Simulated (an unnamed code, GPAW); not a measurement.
**In2SeS (model structure): what the settings do to the optical spectrum**

Aim: to see which settings the spectrum of In2SeS (model structure) depends on. The cell was made here by substitution or stacking, whether or not such a phase is known. The cell is first relaxed with the unnamed code.

Program: GPAW 26.7.0. Level of theory: DFT, PBE, plane-wave PAW (GPAW data sets), scalar-relativistic, RPA, optical limit. Results are calculated unless marked as measured.

### Step 1. Set-up

The cell holds 4 atoms: 2 In, 1 Se and 1 S. Cell: a = 4.013 Å, b = 4.013 Å, c = 33.950 Å, α = 90.0°, β = 90.0°, γ = 120.0°. All Ga replaced by In in a single layer of Ga2SeS. Vacuum lies along c. The height across the vacuum is the one that the program set for its solve, not the one typed.

### Step 2. Relaxation

Spectra hang on bond lengths, so the cell is first brought to its minimum.

This step: DFT, PBE, plane-wave PAW, default files, scalar-relativistic, relaxation (unnamed code).

The input, input.yaml:

```yaml
crystal:
  lattice:
    - [4.0132906525, -2.9e-09, 0.0]
    - [-2.0066453237, 3.4756116593, 0.0]
    - [0.0, 0.0, 20.71316188]
  atoms:
    - { symbol: In, position: [0.6666666667, 0.3333333333, 0.56885741] }
    - { symbol: In, position: [0.6666666667, 0.3333333333, 0.44030186] }
    - { symbol: Se, position: [0.0, 0.0, 0.37749481] }
    - { symbol: S, position: [0.0, 0.0, 0.62250519] }
  periodic: [true, true, false]
kpoints:
  mp_grid: { grid: [7, 7, 1] }
scf:
  occupations: { method: fermi_dirac, width: 0.05 }
hamiltonian:
  xc: pbe
output:
  forces: true
  stress: true
  write_density: true
  write_potential: true
  elf: true
  volumetric_format: npy
relax:
  f_tol: 0.02
  max_steps: 50
  cell: {}
```

Command:

```console
> dft run input.yaml --threads 1 --pin off --max-ram 4096MiB --backend cpu --events-out ev --progress --plain --runs-dir out
```

Numbers of over 12 decimals in the logs are rounded to 6 here.

The program printed:

```text
[...]
cell:  # Å, volume = 471.0917 Å³
    - [4.002841, -2.914634077202397e-9, 0]
    - [-2.001420, 3.466562, 0]
    - [0, 0, 33.949879]
  atoms:
    - { symbol: In, position: [0.666667, 0.333333, 0.349476] }
    - { symbol: In, position: [0.666667, 0.333333, 0.266224] }
    - { symbol: Se, position: [-3.235388604691421e-17, 1.850371707537387e-17, 0.227376] }
    - { symbol: S, position: [-2.3160277836337826e-17, 1.8503717083103724e-17, 0.382732] }
[key lines of the parts left out:]
SCF converged after 8 iterations
Free energy (F): -17568.916973 eV
Fermi energy:    -5.327296 eV
P = ½ c Tr σ = 0.0062 N/m
```

Run time: 68 s. Hardware: 1 thread of Arm Neoverse V2, shared host; peak memory 0.57 GiB.

With the open boundary the program solves in a cell lengthened to 33.9 Å along the normal; volumes below are of that cell.

Relaxation path:

```csv
step,energy less that of the first step (eV),largest force component (eV/Å),volume (Å³)
1,0.0000,0.9101,473.55
2,-0.0150,0.5832,471.93
3,-0.0721,0.2028,471.94
4,-0.0766,0.1085,471.24
5,-0.0770,0.0721,471.20
6,-0.0774,0.0050,471.09
7*,-0.0773,0.0049,471.09
```

Relaxation steps marked * repeat the geometry before them on a plane-wave basis chosen anew for their cell, so energy and pressure can jump there.

The run keeps the 6 symmetry operations that it works with, so distortions that break them were not tested.

```
cell as run  before  after  change
      a (Å)   4.013  4.003  -0.3 %
      b (Å)   4.013  4.003  -0.3 %
```

The atoms that moved most (Å, along periodic axes as changes of fractional coordinates times the final cell, across vacuum about the mean position):

```csv
atom,dx,dy,dz,length
Se3,0.000,0.000,-0.100,0.100
S4,0.000,0.000,0.100,0.100
In1,0.000,0.000,0.082,0.082
In2,0.000,0.000,-0.082,0.082
```

The relaxed structure:

```xyz
4
Lattice="4.0028 0.0000 0.0000 -2.0014 3.4666 0.0000 0.0000 0.0000 33.9499" Properties=species:S:1:pos:R:3
In    2.0014    1.1555   11.8647
In    2.0014    1.1555    9.0383
Se    0.0000    0.0000    7.7194
S     0.0000    0.0000   12.9937
```

The relaxation ends with a largest force component of 0.0049 eV/Å.

### Step 3. Ground state

The self-consistent density comes first; it also tells whether there is a gap, which decides the occupations and the need for a Drude term.

This step: DFT, PBE, plane-wave PAW (GPAW data sets), scalar-relativistic, ground state (GPAW 26.7.0).

The cell differs from the one that the last finished run ended in (c 33.950 → 20.713 Å).

The input, gs.py:

```python
from ase import Atoms
from ase.dft.bandgap import bandgap
from gpaw import GPAW, PW, FermiDirac

atoms = Atoms(['In', 'In', 'Se', 'S'],
              cell=[[4.002840550884, -0.000000002922, 0.000000000000],
                    [-2.001420272911, 3.466561605825, 0.000000000000],
                    [0.000000000000, 0.000000000000, 20.713161880000]],
              scaled_positions=[[0.666666666667, 0.333333333333, 0.572809712300],
                                [0.666666666667, 0.333333333333, 0.436355866900],
                                [1.000000000000, 0.000000000000, 0.372681418000],
                                [1.000000000000, 0.000000000000, 0.627318582000]],
              pbc=[True, True, False])
atoms.calc = GPAW(mode=PW(400), xc='PBE', kpts={'size': (7, 7, 1), 'gamma': True},
                  occupations=FermiDirac(0.05), maxiter=150, txt='gs.txt')
print('energy (eV)', atoms.get_potential_energy())
print('Fermi level (eV)', atoms.calc.get_fermi_level())
print('valence electrons', atoms.calc.get_number_of_electrons())
print('gap (eV)', bandgap(atoms.calc, output=None)[0])
print('direct gap (eV)', bandgap(atoms.calc, direct=True, output=None)[0])
atoms.calc.write('gs.gpw')
```

Command:

```console
> OMP_NUM_THREADS=1 python gs.py
```

The program printed:

```text
__  _  _
 | _ |_)|_||  |
 |__||  | ||/\| - 26.7.0

Versions:
  Python: 3.12.14
  ASE:    3.29.0
  Numpy:  2.5.5
  Scipy:  1.18.1
  Libxc:  7.0.0

Input parameters:
  mode=PW(ecut=400.0),
  kpts=MonkhorstPack(size=(7, 7, 1), gamma=True),
  maxiter=150,
  occupations=Occupations(name='fermi-dirac', width=0.05, fixmagmom=False),
  xc=XC(name='PBE')

Diagonalizing LCAO Hamiltonian
Converting LCAO to pw mode

            S
[...]
|         24 |         3.587 |     0.000 |
|         25 |         4.115 |     0.000 |

Gap: 1.498 eV
Transition (v -> c):
  (s=0, k=1, n=18, [0.14, 0.00, 0.00]) -> (s=0, k=0, n=19, [0.00, 0.00, 0.00])
Direct/indirect transitions are different
Direct gap: 1.579 eV
Transition at: (s=0, k=0, n=18, [0.00, 0.00, 0.00])
vacuum-level: 3.900  # V

--- standard output ---
energy (eV) -14.955609
Fermi level (eV) -1.430261
valence electrons 38.0
gap (eV) 1.497538
direct gap (eV) 1.578923
[key lines of the parts left out:]
Converged in 11 steps
Free energy:     -14.955609
dipole moment: (-9.901065, -26.135898, -0.024666)  # |e|*Ang
```

Numbers from this step:

```
energy                 : -14.96 eV
Fermi energy           : -1.430 eV
gap on the k-mesh      : 1.498 eV
direct gap on the mesh : 1.579 eV
electrons              : 38
```

There is a gap, 1.50 eV on this mesh (points off the mesh can give less), so no carriers' term is needed.

### Step 4. Bands for the response

At the fixed density, many empty bands are solved on the mesh of the response, since the spectrum sums over them.

This step: DFT, PBE, plane-wave PAW (GPAW data sets), scalar-relativistic, bands at fixed density (GPAW 26.7.0).

The input, nscf.py:

```python
from ase.dft.bandgap import bandgap
from gpaw import GPAW, FermiDirac

calc = GPAW('gs.gpw').fixed_density(kpts={'size': (18, 18, 1), 'gamma': True}, nbands=73, convergence={'bands': 67},
                                    occupations=FermiDirac(0.001), txt='nscf.txt')
print('gap (eV)', bandgap(calc, output=None)[0])
print('direct gap (eV)', bandgap(calc, direct=True, output=None)[0])
print('top band over the Fermi level (eV)', min(calc.get_eigenvalues(kpt=k)[66] for k in range(len(calc.get_ibz_k_points()))) - calc.get_fermi_level())
calc.write('full.gpw', mode='all')
```

Command:

```console
> OMP_NUM_THREADS=1 python nscf.py
```

The program printed:

```text
Diagonalizing LCAO Hamiltonian
Converting LCAO to pw mode
convergence criteria:
- Maximum integral of absolute [eigenst]ate change: 4e-08 eV^2 / valence electron
maximum number of iterations: 150

SCF iterations
|iter     |      energy | eigst |  dens |
|iter:   1||             | +3.39 |       |
|iter:   2||             | +2.06 |       |
|iter:   3||             | +1.16 |       |
[...]
|iter:  20||             | -6.89 |       |
|iter:  21||             | -7.25 |       |
|iter:  22||             | -7.51c|       |
SCF steps: 22
  __  _  _
 | _ |_)|_||  |
 |__||  | ||/\| - 26.7.0

Versions:
  Python: 3.12.14
  ASE:    3.29.0
  Numpy:  2.5.5
  Scipy:  1.18.1
  Libxc:  7.0.0

Input parameters:
  mode=PW(ecut=400.0),
  convergence={'bands': 67},
  gpts=array([20, 20, 96]),
  kpts=MonkhorstPack(size=(18, 18, 1), gamma=True),
  maxiter=150,
  nbands=73,
  occupations=Occupations(name='fermi-dirac', width=0.001, fixmagmom=False),
  parallel={},
  xc=XC(name='PBE')

--- standard output ---
gap (eV) 1.495361
direct gap (eV) 1.578923
top band over the Fermi level (eV) 17.964226
```

Numbers from this step:

* gap on the k-mesh: 1.495 eV

### Step 5. Dielectric function, RPA

Transitions between filled and empty bands, summed over the zone, give the optical response, so mesh, band count and broadening shape it.

The induced potential is part of this response.

This step: DFT, PBE, plane-wave PAW (GPAW data sets), scalar-relativistic, RPA, optical limit (GPAW 26.7.0).

The input, df.py:

```python
from gpaw.response.df import DielectricFunction

df = DielectricFunction('full.gpw', frequencies={'type': 'nonlinear', 'domega0': 0.03, 'omega2': 8},
                        ecut=30,
                        eta=0.05,
                        nbands=67,
                        truncation='2D',
                        txt='df.txt')
for direction in ['x', 'z']:
    df.get_polarizability(xc='RPA', direction=direction, filename=f'df_{direction}.csv')
```

Command:

```console
> OMP_NUM_THREADS=1 python df.py
```

The program printed:

```text
Using integrator: PointIntegrator
NonLinearFrequencyDescriptor(from 0.000 to 34.099 eV, 412 points)
Nonperiodic BCs:  [False False  True]
Using integrator: PointIntegrator
NonLinearFrequencyDescriptor(from 0.000 to 34.099 eV, 412 points)
Nonperiodic BCs:  [False False  True]

Calculating chi0 body with:
    Ground state adapter containing:
    Number of spins: 1
    Number of kpoints: 324
    Number of irreducible kpoints: 37
    Number of completely occupied states: 19
    Number of partially occupied states: 19

    Linear response parametrization:
    q_c: [0.0, 0.0, 0.0]
[...]
Calculating chi0 optical extensions with:
    Ground state adapter containing:
    Number of spins: 1
    Number of kpoints: 324
    Number of irreducible kpoints: 37
    Number of completely occupied states: 19
    Number of partially occupied states: 19

    Linear response parametrization:
    Number of frequency points: 412
    Planewave cutoff: 30.0
    Number of bands: 67
    Number of planewaves: 109
    Broadening (eta): 0.05
Integrating chi0 head and wings.

Symmetries of q_c:
    Direct symmetries (Uq -> q): 6
    Indirect symmetries (TUq -> q): 6
In total 12 allowed symmetries.

37 groups of equivalent kpoints. 88.580247% reduction.

Integral kind: spectral function wings
```

Read-outs, printed or worked out from the files:

* static polarisability along x: 3.953 Å

The absorbance of the free sheet, E ∥ x has structure finer than the step of the table below, so its rows give means over 0.5 eV, whole bins alone (the curve runs from 0 to 17.9 eV). Peaks (eV: height): 3.94: 17.3, 4.38: 19.9, 6.18: 15.7, 6.82: 16.9.

Sum at mesh points, not converged in k; values under the direct gap are tails of Lorentzian lines. Absorbance of the free sheet, E ∥ x against photon energy; means over each step:

```
photon energy (eV)  absorbance of the free sheet, E ∥ x (%)
               0.5                                  0.00450
               1.0                                   0.0209
               1.5                                    0.124
               2.0                                     1.08
               2.5                                     1.86
               3.0                                     5.31
               3.5                                     11.1
               4.0                                     15.6
               4.5                                     18.6
               5.0                                     13.0
               5.5                                     11.5
               6.0                                     13.0
               6.5                                     13.7
               7.0                                     12.4
               7.5                                     9.52
               8.0                                     8.35
               8.5                                     6.68
               9.0                                     6.16
               9.5                                     6.60
              10.0                                     7.42
              10.5                                     5.49
              11.0                                     5.16
              11.5                                     4.51
              12.0                                     3.33
              12.5                                     2.94
              13.0                                     2.71
              13.5                                     2.71
              14.0                                     2.51
              14.5                                     2.90
              15.0                                     2.90
              15.5                                     3.19
              16.0                                     3.12
              16.5                                     3.21
              17.0                                     2.96
              17.5                                     3.10
```

### Step 6. Local-field cutoff, 20 eV

The size of the dielectric matrix is changed.

The input, df.py:

```python
from gpaw.response.df import DielectricFunction

df = DielectricFunction('full.gpw', frequencies={'type': 'nonlinear', 'domega0': 0.03, 'omega2': 8},
                        ecut=20,
                        eta=0.05,
                        nbands=67,
                        truncation='2D',
                        txt='df.txt')
for direction in ['z']:
    df.get_polarizability(xc='RPA', direction=direction, filename=f'df_{direction}.csv')
```

Command:

```console
> OMP_NUM_THREADS=1 python df.py
```

The program printed:

```text
Using integrator: PointIntegrator
NonLinearFrequencyDescriptor(from 0.000 to 34.099 eV, 412 points)
Nonperiodic BCs:  [False False  True]
Using integrator: PointIntegrator
NonLinearFrequencyDescriptor(from 0.000 to 34.099 eV, 412 points)
Nonperiodic BCs:  [False False  True]

Calculating chi0 body with:
    Ground state adapter containing:
    Number of spins: 1
    Number of kpoints: 324
    Number of irreducible kpoints: 37
    Number of completely occupied states: 19
    Number of partially occupied states: 19

    Linear response parametrization:
    q_c: [0.0, 0.0, 0.0]
[...]
Calculating chi0 optical extensions with:
    Ground state adapter containing:
    Number of spins: 1
    Number of kpoints: 324
    Number of irreducible kpoints: 37
    Number of completely occupied states: 19
    Number of partially occupied states: 19

    Linear response parametrization:
    Number of frequency points: 412
    Planewave cutoff: 20.0
    Number of bands: 67
    Number of planewaves: 69
    Broadening (eta): 0.05
Integrating chi0 head and wings.

Symmetries of q_c:
    Direct symmetries (Uq -> q): 6
    Indirect symmetries (TUq -> q): 6
In total 12 allowed symmetries.

37 groups of equivalent kpoints. 88.580247% reduction.

Integral kind: spectral function wings
```

The local-field cutoff is low, so local fields may not be converged.

The Im polarisability per area has structure finer than the step of the table below, so its rows give means over 0.5 eV, whole bins alone (the curve runs from 0 to 17.9 eV). Peaks (eV: height): base run 11.18: 0.911, 11.79: 0.990, 13.08: 1.41; local-field cutoff, 20 eV 11.18: 0.933, 11.79: 1.03, 13.08: 1.46.

The runs together. The Im polarisability per area by photon energy; means over each step:

```csv
photon energy (eV),base run (Å),"local-field cutoff, 20 eV (Å)"
0.5,2.9e-4,2.9e-4
1.0,7.2e-4,7.0e-4
1.5,0.00577,0.00553
2.0,0.0153,0.0145
2.5,0.0204,0.0193
3.0,0.0228,0.0216
3.5,0.0280,0.0274
4.0,0.0293,0.0292
4.5,0.106,0.105
5.0,0.0687,0.0619
5.5,0.0529,0.0529
6.0,0.155,0.157
6.5,0.118,0.111
7.0,0.0732,0.0711
7.5,0.0881,0.0870
8.0,0.150,0.150
8.5,0.190,0.195
9.0,0.304,0.307
9.5,0.357,0.354
10.0,0.265,0.264
10.5,0.366,0.370
11.0,0.713,0.722
11.5,0.725,0.753
12.0,0.832,0.855
12.5,0.823,0.895
13.0,1.27,1.35
13.5,1.30,1.29
14.0,1.17,1.07
14.5,0.791,0.715
15.0,0.627,0.575
15.5,0.565,0.510
16.0,0.425,0.393
16.5,0.480,0.447
17.0,0.458,0.443
17.5,0.351,0.353
```

### Step 7. Fewer bands

Transitions reach only as high as the empty bands summed, and the bands left out also lower the static response.

The input, df.py:

```python
from gpaw.response.df import DielectricFunction

df = DielectricFunction('full.gpw', frequencies={'type': 'nonlinear', 'domega0': 0.03, 'omega2': 8},
                        ecut=30,
                        eta=0.05,
                        nbands=35,
                        truncation='2D',
                        txt='df.txt')
for direction in ['x']:
    df.get_polarizability(xc='RPA', direction=direction, filename=f'df_{direction}.csv')
```

Command:

```console
> OMP_NUM_THREADS=1 python df.py
```

The program printed:

```text
Using integrator: PointIntegrator
NonLinearFrequencyDescriptor(from 0.000 to 24.968 eV, 364 points)
Nonperiodic BCs:  [False False  True]
Using integrator: PointIntegrator
NonLinearFrequencyDescriptor(from 0.000 to 24.968 eV, 364 points)
Nonperiodic BCs:  [False False  True]

Calculating chi0 body with:
    Ground state adapter containing:
    Number of spins: 1
    Number of kpoints: 324
    Number of irreducible kpoints: 37
    Number of completely occupied states: 19
    Number of partially occupied states: 19

    Linear response parametrization:
    q_c: [0.0, 0.0, 0.0]
[...]
Calculating chi0 optical extensions with:
    Ground state adapter containing:
    Number of spins: 1
    Number of kpoints: 324
    Number of irreducible kpoints: 37
    Number of completely occupied states: 19
    Number of partially occupied states: 19

    Linear response parametrization:
    Number of frequency points: 364
    Planewave cutoff: 30.0
    Number of bands: 35
    Number of planewaves: 109
    Broadening (eta): 0.05
Integrating chi0 head and wings.

Symmetries of q_c:
    Direct symmetries (Uq -> q): 6
    Indirect symmetries (TUq -> q): 6
In total 12 allowed symmetries.

37 groups of equivalent kpoints. 88.580247% reduction.

Integral kind: spectral function wings
```

Numbers from this step:

```
static polarisability along x : 3.918 Å
```

The runs together. Table of absorbance of the free sheet by photon energy; read off at these points:

```
photon energy (eV)  base run (%)  fewer bands (%)
              0.00             0                0
              0.50       0.00405          0.00403
              1.00        0.0196           0.0195
              1.50        0.0785           0.0782
              2.00          1.63             1.63
              2.50          1.92             1.92
              3.00          5.26             5.22
              3.50          11.1             10.9
              3.76          15.0             14.9
              3.94          17.3             17.1
              4.00          16.2             15.9
              4.38          19.9             19.5
              4.50          18.7             18.4
              5.00          12.3             12.2
              5.50          12.7                -
              6.00          13.2                -
              6.18          15.6                -
              6.50          12.9                -
              6.82          16.9                -
              7.00          12.1                -
              7.50          9.11                -
              8.00          7.83                -
              8.50          5.90                -
              9.00          5.96                -
              9.50          6.24                -
             10.00          7.56                -
             10.50          4.82                -
             11.00          5.09                -
             11.50          4.52                -
             12.00          3.23                -
             12.50          2.98                -
             13.00          2.46                -
             13.50          2.55                -
             14.00          2.41                -
             14.50          2.91                -
             15.00          2.79                -
             15.50          3.15                -
             16.00          3.01                -
             16.50          3.17                -
             17.00          2.86                -
             17.50          3.04                -
```

The static polarisability goes from 3.95 to 3.92 Å.

(Part 1 of 2 ends here.)

[Machine, clock and banner lines and Python warnings are left out of the logs.]

[Logs are printed without paths, hosts, clocks, repeated set-up lines and the standing remarks that a program may print on its own settings, such as how far it seeks lower states.]

[Hosts, paths, dates, database ids (printed as entryN), source tags and the programs' standing remarks are cut or masked in the printed files.]
